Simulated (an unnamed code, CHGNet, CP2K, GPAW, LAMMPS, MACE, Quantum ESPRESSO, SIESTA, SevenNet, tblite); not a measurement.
# From one method to another: forces in water on Al(111) at 330 K (96 atoms)

20 H2O placed at random, at 0.997 g/cm³, on a fixed slab of Al(111), 3 layers of 3 x 4 atoms, a = 4.05 Å, under 10 Å of vacuum; overlaps pushed apart, then 10 ps at 400 K with 12-6 metals of Heinz, Vaia, Farmer and Naik (J. Phys. Chem. C 112, 17281 (2008)); SPC/E water (Berendsen, Grigera and Straatsma, J. Phys. Chem. 91, 6269 (1987)). Snapshot after 20 ps at 330 K and fixed volume.

Two calculations on one geometry. First: Kohn-Sham DFT, PBE, PAW, plane waves (unnamed code; cutoff 420 eV, Γ point, fermi-dirac smearing of 0.05 eV; PAW set soft_2). Second: GFN1-xTB tight binding, diagonalisation; levels smeared at 580 K; periodic xTB differs between programs (tblite 0.8.0; Γ point).

Cell vectors (Å):

```
8.591 0.000 0.000
0.000 9.920 0.000
0.000 0.000 23.017
```

Atom, position (Å) and force of the first calculation (eV/Å):

```
1 Al 1.432 0.827 0.000 0.091 -0.062 0.519
2 Al 4.296 0.827 0.000 -0.065 -0.007 0.478
3 Al 7.160 0.827 0.000 -0.035 -0.118 0.457
4 Al 0.000 3.307 0.000 -0.020 -0.029 0.523
5 Al 2.864 3.307 0.000 -0.014 -0.025 0.484
6 Al 5.728 3.307 0.000 0.023 0.015 0.463
7 Al 1.432 5.787 0.000 0.028 0.000 0.438
8 Al 4.296 5.787 0.000 -0.010 -0.041 0.454
9 Al 7.160 5.787 0.000 -0.023 0.017 0.409
10 Al 0.000 8.267 0.000 -0.001 0.015 0.466
11 Al 2.864 8.267 0.000 -0.063 -0.049 0.457
12 Al 5.728 8.267 0.000 0.066 -0.028 0.439
13 Al 0.000 1.653 2.338 0.001 -0.013 0.017
14 Al 2.864 1.653 2.338 0.037 -0.004 -0.048
15 Al 5.728 1.653 2.338 -0.036 0.002 -0.005
16 Al 1.432 4.133 2.338 0.044 0.001 -0.021
17 Al 4.296 4.133 2.338 0.010 -0.025 0.022
18 Al 7.160 4.133 2.338 -0.035 -0.060 -0.062
19 Al 0.000 6.614 2.338 0.061 0.054 0.013
20 Al 2.864 6.614 2.338 -0.060 -0.019 -0.035
21 Al 5.728 6.614 2.338 0.000 0.013 -0.006
22 Al 1.432 9.094 2.338 -0.046 0.012 -0.018
23 Al 4.296 9.094 2.338 -0.007 0.040 -0.039
24 Al 7.160 9.094 2.338 0.018 -0.009 -0.049
25 Al 0.000 0.000 4.676 -0.034 0.117 -0.620
26 Al 2.864 0.000 4.676 -0.111 -0.111 -1.047
27 Al 5.728 0.000 4.676 0.092 0.124 -0.330
28 Al 1.432 2.480 4.676 -0.029 0.040 -0.665
29 Al 4.296 2.480 4.676 -0.038 0.025 -0.861
30 Al 7.160 2.480 4.676 0.076 -0.034 -0.690
31 Al 0.000 4.960 4.676 0.091 -0.096 -0.708
32 Al 2.864 4.960 4.676 -0.068 -0.072 -0.508
33 Al 5.728 4.960 4.676 -0.122 -0.118 -0.949
34 Al 1.432 7.440 4.676 0.016 0.043 -0.736
35 Al 4.296 7.440 4.676 0.090 0.129 -0.794
36 Al 7.160 7.440 4.676 -0.057 0.099 -0.713
37 O 6.290 3.516 12.144 -0.307 0.167 0.738
38 H 5.717 3.759 11.362 -0.271 -0.126 0.508
39 H 5.794 3.707 12.992 0.528 -0.160 -1.377
40 O 2.577 2.082 11.566 -0.225 -0.027 0.612
41 H 3.376 2.532 11.169 -0.633 0.111 0.074
42 H 1.997 2.765 12.012 0.574 -0.539 -0.980
43 O 0.189 7.084 10.898 0.284 -0.741 -0.147
44 H 0.186 6.234 11.424 0.597 0.420 -0.745
45 H 0.615 6.923 10.008 -0.373 -0.128 0.983
46 O 3.403 6.186 9.922 0.372 -0.105 1.215
47 H 3.503 6.580 9.009 0.243 0.065 0.623
48 H 3.972 6.694 10.568 -0.593 -0.456 -1.116
49 O 3.577 9.903 9.878 -0.161 0.130 0.594
50 H 2.978 0.624 10.358 1.153 -0.386 0.153
51 H 4.490 0.010 10.286 -1.008 0.473 -0.305
52 O 0.727 7.769 7.813 -0.448 0.348 0.422
53 H 0.220 7.184 7.181 0.051 0.702 0.582
54 H 0.157 8.546 8.080 0.649 -1.034 -0.693
55 O 5.985 0.890 7.373 -0.209 0.358 -0.141
56 H 5.878 9.838 7.583 0.372 0.428 0.370
57 H 6.824 1.232 7.794 -0.191 -0.963 -0.257
58 O 0.373 4.313 8.456 -0.142 -0.094 0.058
59 H 8.529 3.422 8.326 0.261 0.803 -0.095
60 H 8.451 5.010 7.956 -0.195 -0.585 0.502
61 O 6.242 7.851 10.939 -0.283 0.335 0.295
62 H 6.281 8.699 11.468 0.115 -0.848 -0.583
63 H 7.086 7.333 11.079 -0.422 0.855 -0.217
64 O 4.366 3.484 10.160 0.245 0.073 -0.126
65 H 4.689 3.224 9.250 -0.408 0.641 0.742
66 H 3.772 4.285 10.086 0.672 -0.082 -0.498
67 O 5.504 3.567 7.351 0.013 0.185 0.443
68 H 5.563 2.569 7.347 -0.467 0.412 -0.180
69 H 4.545 3.845 7.303 0.269 -0.622 0.072
70 O 3.445 7.343 7.624 -0.212 -0.363 -0.214
71 H 2.468 7.543 7.697 0.170 0.103 -0.391
72 H 3.594 6.678 6.893 -0.415 0.420 0.238
73 O 2.830 3.690 7.481 -0.208 0.008 0.086
74 H 2.061 4.255 7.780 0.128 -0.986 0.005
75 H 2.578 2.724 7.541 0.134 0.727 -0.017
76 O 8.366 1.470 8.297 0.971 0.153 0.744
77 H 0.591 1.292 7.749 -0.438 -0.104 0.615
78 H 8.567 1.296 9.261 -0.007 -0.022 -1.050
79 O 7.256 6.056 7.255 -0.173 -0.420 -0.032
80 H 6.663 5.327 6.911 0.303 0.605 0.483
81 H 6.699 6.845 7.514 -0.304 -0.178 0.178
82 O 2.573 0.730 7.488 -0.434 0.328 0.267
83 H 3.265 0.376 6.859 -0.318 0.275 0.839
84 H 2.775 0.417 8.416 0.827 -0.140 -0.672
85 O 6.388 0.829 11.140 -0.108 0.175 0.128
86 H 6.232 1.707 11.592 0.489 -0.756 -0.192
87 H 7.349 0.570 11.237 -0.469 0.496 0.162
88 O 0.510 4.072 11.410 -0.547 0.347 -0.059
89 H 8.190 3.753 11.668 0.611 0.454 -0.492
90 H 0.521 4.302 10.437 -0.327 -0.556 0.611
91 O 5.850 8.218 8.096 0.362 0.083 0.280
92 H 4.864 8.093 7.979 0.355 -0.222 0.303
93 H 6.080 8.164 9.067 -0.516 -0.010 -0.093
94 O 0.331 9.815 11.313 0.962 -0.027 -0.190
95 H 0.349 8.817 11.251 0.339 0.586 0.093
96 H 1.264 0.239 11.412 -1.109 -0.417 0.110
```

Q: Give the forces of the second method.

Atom and force (eV/Å):

```
1 0.042 0.015 -0.176
2 0.001 0.031 -0.267
3 -0.006 -0.007 -0.257
4 0.018 0.027 -0.218
5 -0.044 0.009 -0.222
6 0.032 0.016 -0.225
7 0.033 0.051 -0.265
8 0.018 0.057 -0.244
9 -0.046 0.035 -0.231
10 -0.001 0.043 -0.299
11 -0.039 0.048 -0.277
12 0.043 0.030 -0.290
13 0.006 0.030 0.088
14 0.075 -0.028 0.010
15 -0.045 -0.011 0.064
16 -0.009 0.020 0.029
17 -0.012 0.000 0.066
18 -0.001 -0.029 0.038
19 0.073 0.028 -0.019
20 -0.042 0.001 -0.011
21 -0.005 0.036 0.025
22 -0.061 -0.037 -0.003
23 -0.011 0.073 0.027
24 0.019 -0.028 0.002
25 0.007 -0.013 0.265
26 -0.052 -0.054 0.171
27 0.003 0.060 0.346
28 -0.003 -0.034 0.241
29 -0.029 -0.030 0.191
30 0.023 -0.048 0.209
31 0.033 -0.033 0.255
32 0.000 -0.157 0.326
33 -0.045 -0.158 0.209
34 -0.033 0.001 0.304
35 0.061 0.057 0.269
36 0.020 -0.025 0.186
37 -0.944 0.537 0.628
38 0.321 -0.277 0.947
39 0.677 -0.270 -1.645
40 -0.117 0.620 0.387
41 -1.058 -0.263 0.462
42 0.863 -0.768 -0.932
43 0.691 -1.375 -0.353
44 0.363 0.895 -0.940
45 -0.468 -0.036 1.184
46 0.733 0.346 0.992
47 0.045 -0.173 0.935
48 -0.775 -0.587 -1.272
49 0.248 0.519 0.970
50 1.131 -0.704 -0.271
51 -1.236 0.267 -0.420
52 -0.713 0.646 0.273
53 0.186 0.666 0.254
54 0.547 -1.091 -0.540
55 0.112 -0.267 0.013
56 0.321 0.844 0.152
57 -0.871 -0.774 -0.273
58 -0.574 -0.319 -0.208
59 0.308 1.128 -0.002
60 0.210 -0.824 0.539
61 0.183 0.445 0.572
62 0.150 -1.170 -0.802
63 -0.931 0.942 -0.157
64 0.084 0.500 -1.036
65 -0.549 0.611 1.062
66 0.719 -0.634 -0.320
67 -0.309 -0.252 0.275
68 -0.413 1.036 -0.089
69 0.920 -0.575 -0.038
70 -0.710 0.672 0.069
71 0.767 -0.295 -0.274
72 -0.352 -0.299 -0.654
73 -0.725 -0.196 0.152
74 0.512 -0.878 -0.061
75 0.067 1.063 0.017
76 1.219 -0.100 1.007
77 -0.603 0.003 0.503
78 -0.100 0.071 -1.308
79 -0.453 0.050 0.037
80 0.077 0.569 0.036
81 0.122 -0.751 -0.111
82 -0.348 0.005 0.765
83 0.113 -0.054 0.019
84 0.280 0.110 -1.009
85 0.269 0.519 0.381
86 0.476 -1.143 -0.517
87 -1.063 0.566 0.000
88 -0.973 0.258 -0.598
89 1.092 0.437 -0.576
90 -0.213 -0.526 1.102
91 0.069 -0.005 0.787
92 0.832 0.035 0.407
93 -0.549 0.026 -0.727
94 1.405 -0.369 -0.114
95 0.219 1.196 0.076
96 -1.306 -0.586 -0.072
```

The two sets differ by 369 meV/Å r.m.s., 86 % of the r.m.s. force of the unnamed-code run. Periodic xTB results under one method name differ between programs and library versions. The network of contacts between molecules at the start is that of the classical potential that made the cell, and needn't be the one that DFT or experiment would give. The electronic-structure runs sample only Γ, in a cell whose shortest periodic width is 9 Å.

Run times and hardware (Al9H10O5, 96 atoms, k-mesh 1×1×1), on shared hosts:

| program | run | level | cutoff | hardware | wall time |
| --- | --- | --- | --- | --- | --- |
| unnamed code | SCF | PBE | 420 eV | 4 threads of Arm Neoverse N1 | 32 s |

[Logs are printed without paths, hosts, clocks, repeated set-up lines and the standing remarks that a program may print on its own settings, such as how far it seeks lower states.]

[Hosts, paths, dates, database ids (printed as entryN), source tags and the programs' standing remarks are cut or masked in the printed files.]

[This study's Quantum ESPRESSO runs used version 7.5.]
